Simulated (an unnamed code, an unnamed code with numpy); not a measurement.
# SiO2: deformation potentials from strained cells, part 2 of 2

Wanted: volume and shear deformation potentials of SiO2, with elastic constants from the same runs. The cell was relaxed beforehand at this level; its volume lies 7.8 % over that of the starting entry.

unnamed code; DFT PBEsol, scalar-relativistic, plane waves, PAW; PAW set soft_1.

So far. Step 5 (Strained cell: uniform, -0.5 %): The pressure is 0.40 GPa.

**8. Strained cell: along z, +0.5 %**

A stretch along z gives the potentials and stresses for that axis.

The cell differs from the one that the last finished run ended in (a 5.079 → 5.099 Å, b 5.079 → 5.099 Å, c 5.079 → 5.099 Å, β 121.3 → 121.5°).

input.yaml

```yaml
crystal:
  lattice:
    - [-2.4907661602, 2.4907661602, 3.6863315403]
    - [2.4907661602, -2.4907661602, 3.6863315403]
    - [2.4907661602, 2.4907661602, -3.6863315403]
  atoms:
    - { symbol: Si, position: [0.0, 0.0, 0.0] }
    - { symbol: Si, position: [0.75, 0.25, 0.5] }
    - { symbol: O, position: [0.9717135009, 0.625, 0.8467135009] }
    - { symbol: O, position: [0.375, 0.2217135009, 0.3467135009] }
    - { symbol: O, position: [0.7782864991, 0.125, 0.1532864991] }
    - { symbol: O, position: [0.875, 0.0282864991, 0.6532864991] }
kpoints:
  mp_grid: { grid: [4, 4, 4] }
hamiltonian:
  xc: pbesol
  pseudopotentials: { kind: paw, paw: { folder: soft_1 }, xc_functional: pbe }
scf:
  occupations: { method: gaussian, width: 0.01 }
  n_extra_bands: 9
output:
  forces: true
  stress: true
  eigenvalues: true
  eigenstates: { kpoints: [[0.0, 0.0, 0.0], [0.0, 0.0, 0.0]] }
  write_potential: true
  volumetric_format: npy
basis:
  ecutwfc: 600.0
relax:
  adjacent_minimum: "off"
  f_tol: 0.002
  max_steps: 30
```

Run with:

```console
$ dft run input.yaml --threads 8 --pin off --max-ram 16384MiB --backend cpu --events-out ev --progress --plain --runs-dir out
```

Numbers of over 12 decimals in the logs are rounded to 6 here.

The program printed:

```text
[...]
Crystal: 6 atoms, lattice volume = 91.479 Å³
Basis set: ecut = 600 eV, 3043 PW (Γ), exchange–correlation on 90×90×90 points (8 copies of the dense FFT grid, shifted against one another)
Bands: 25, of which v1, the nominal top of the filled ones, is band 16 counted from 1 (15 counted from 0)
Symmetry: 8 space group operations
[...]
F+E_penalty+E_count = -3493.28900160 eV   max|allowed force component| = 1.003e-3 eV/Å
  atoms:
    - { symbol: Si, position: [0, 0, 0] }
    - { symbol: Si, position: [0.75, 0.250000, 0.500000] }
    - { symbol: O, position: [0.970095, 0.625000, 0.845095] }
    - { symbol: O, position: [0.375, 0.220095, 0.345095] }
    - { symbol: O, position: [0.779905, 0.125000, 0.154905] }
    - { symbol: O, position: [0.875, 0.029905, 0.654905] }
[key lines of the parts left out:]
SCF converged after 2 iterations
Free energy (F): -3493.289002 eV
Fermi energy:    3.453916 eV
P = ⅓ Tr σ = -0.1927 GPa (-1.927 kbar)
```

It took 2.9 s on 8 threads of Arm Neoverse V2, shared host; peak memory 0.47 GiB.

From the run's Fermi level; bands 1 to 16 are filled. Levels at the listed points:

```csv
k1,k2,k3,band 14 (eV),band 15 (eV),band 16 (eV),band 17 (eV),band 18 (eV),band 19 (eV)
0,0,0,-3.588,-2.9,-2.9,2.9,5.767,7.441
0,0,0,-3.588,-2.9,-2.9,2.9,5.767,7.441
```

**9. Strained cell: along z, -0.5 %**

The opposite sign, so that central differences cancel the even orders.

The cell differs from the one that the last finished run ended in (a 5.099 → 5.072 Å, b 5.099 → 5.072 Å, c 5.099 → 5.072 Å, α 121.5 → 121.2°, β 121.5 → 121.2°, γ 87.4 → 88.0°).

input.yaml: that of step 8 with these lines changed.

```diff
@@ -2,5 +2,5 @@
   lattice:
-    - [-2.4907661602, 2.4907661602, 3.6863315403]
-    - [2.4907661602, -2.4907661602, 3.6863315403]
-    - [2.4907661602, 2.4907661602, -3.6863315403]
+    - [-2.4907661602, 2.4907661602, 3.6496516245]
+    - [2.4907661602, -2.4907661602, 3.6496516245]
+    - [2.4907661602, 2.4907661602, -3.6496516245]
   atoms:
```

The program printed:

```text
[...]
Crystal: 6 atoms, lattice volume = 90.569 Å³
Basis set: ecut = 600 eV, 3027 PW (Γ), exchange–correlation on 90×90×90 points (8 copies of the dense FFT grid, shifted against one another)
Bands: 25, of which v1, the nominal top of the filled ones, is band 16 counted from 1 (15 counted from 0)
Symmetry: 8 space group operations
[...]
F+E_penalty+E_count = -3493.28896586 eV   max|allowed force component| = 4.505e-4 eV/Å
  atoms:
    - { symbol: Si, position: [0, 0, 0] }
    - { symbol: Si, position: [0.750000, 0.250000, 0.500000] }
    - { symbol: O, position: [0.973305, 0.625000, 0.848305] }
    - { symbol: O, position: [0.375, 0.223305, 0.348305] }
    - { symbol: O, position: [0.776695, 0.125000, 0.151695] }
    - { symbol: O, position: [0.875000, 0.026695, 0.651695] }
[key lines of the parts left out:]
SCF converged after 5 iterations
Free energy (F): -3493.288966 eV
Fermi energy:    3.524549 eV
P = ⅓ Tr σ = 0.1852 GPa (1.852 kbar)
```

Wall time 2.7 s (8 threads); peak memory 0.48 GiB.

From the run's Fermi level; bands 1 to 16 are filled. Levels at the listed points:

```csv
k1,k2,k3,band 14 (eV),band 15 (eV),band 16 (eV),band 17 (eV),band 18 (eV),band 19 (eV)
0,0,0,-3.624,-2.919,-2.919,2.919,5.751,7.584
0,0,0,-3.624,-2.919,-2.919,2.919,5.751,7.584
```

**10. Deformation potentials**

Levels of different cells share no zero. Differences between bands need none; single edges are taken against the potential at the nuclei.

This step: DFT PBEsol, scalar-relativistic, plane waves, PAW; PAW set soft_1 (unnamed code with numpy post-processing).

Numbers from this step:

```yaml
modulus_for_uniform_scaling_voigt: 24.9 GPa
conduction_volume_potential: -0.383 eV, from the electrostatic potential at the nuclei
valence_volume_potential: 2.759 eV, from the electrostatic potential at the nuclei
longitudinal_constants: 83.4, 83.4, 83.5 GPa, along x, y and z of the run's Cartesian frame, ions relaxed
effective_acoustic_potentials: 0.51, 2.92 eV, electrons and holes, as the scattering model takes them: the volume part, with a shear part where a uniaxial potential or b and d were obtained; below cubic symmetry the r.m.s. over the strain directions that were run, each counted once
bulk_modulus: 20.4 GPa
volume_deformation_potential_of_the_gap: -3.141 eV, dE_gap/dlnV
pressure_coefficient_of_the_gap: 140.4 meV/GPa
```

Central differences at +-0.005; hydro per unit volume strain; mean over a degenerate set; potential at the nuclei: smooth potential under a Gaussian of 0.2 Å, mean over atoms; neither reference gives absolute potentials. Deformation, by row:

```csv
strain,band,point,kx (Å⁻¹),ky (Å⁻¹),kz (Å⁻¹),"dE/d(strain), from the electrostatic potential at the nuclei (eV)",the same from the deepest semicore band (eV),lowest branch less the mean (eV),highest branch less the mean (eV)
hydro,conduction,Γ,0,0,0,-0.383,-,-,-
hydro,valence,Γ,0,0,0,2.759,-,0,0
xx,conduction,Γ,0,0,0,-0.254,-,-,-
xx,valence,Γ,0,0,0,2.498,-,-0.341,0.341
zz,conduction,Γ,0,0,0,-0.682,-,-,-
zz,valence,Γ,0,0,0,3.275,-,0,0
```

One per cent more volume, by uniform scaling, moves the gap of 5.82 eV by -31 meV.

**11. Outcome**

* modulus for uniform scaling (Voigt): 24.9 GPa
* conduction volume potential: -0.383 eV, from the electrostatic potential at the nuclei
* valence volume potential: 2.759 eV, from the electrostatic potential at the nuclei
* longitudinal constants: 83.4, 83.4, 83.5 GPa, along x, y and z of the run's Cartesian frame, ions relaxed
* effective acoustic potentials: 0.51, 2.92 eV, electrons and holes, as the scattering model takes them: the volume part, with a shear part where a uniaxial potential or b and d were obtained; below cubic symmetry the r.m.s. over the strain directions that were run, each counted once
* bulk modulus: 20.4 GPa
* volume deformation potential of the gap: -3.141 eV, dE_gap/dlnV
* pressure coefficient of the gap: 140.4 meV/GPa

**Reading.** The gap changes by -3.14 eV per unit of uniform volume strain, and by 140 meV per GPa of hydrostatic pressure. Uniform shrinking of the cell opens the gap. Pressure strains the axes unevenly, the soft one most, so the pressure coefficient follows from the strain along each axis and is not the volume potential over the bulk modulus. Differences between bands need no reference. Shifts of a single edge depend on the reference, and the one used here is not absolute. The PAW files were made for PBE, whichever functional acts on the valence electrons. Below cubic symmetry pressure strains the axes unequally, so the pressure coefficient is built from the potentials along the axes and differs from −a/B.

[Launcher and loader lines and one remark on files are left out of these logs.]

[Logs are printed without paths, hosts, clocks, repeated set-up lines and the standing remarks that a program may print on its own settings, such as how far it seeks lower states.]

[Hosts, paths, dates, database ids (printed as entryN), source tags and the programs' standing remarks are cut or masked in the printed files.]
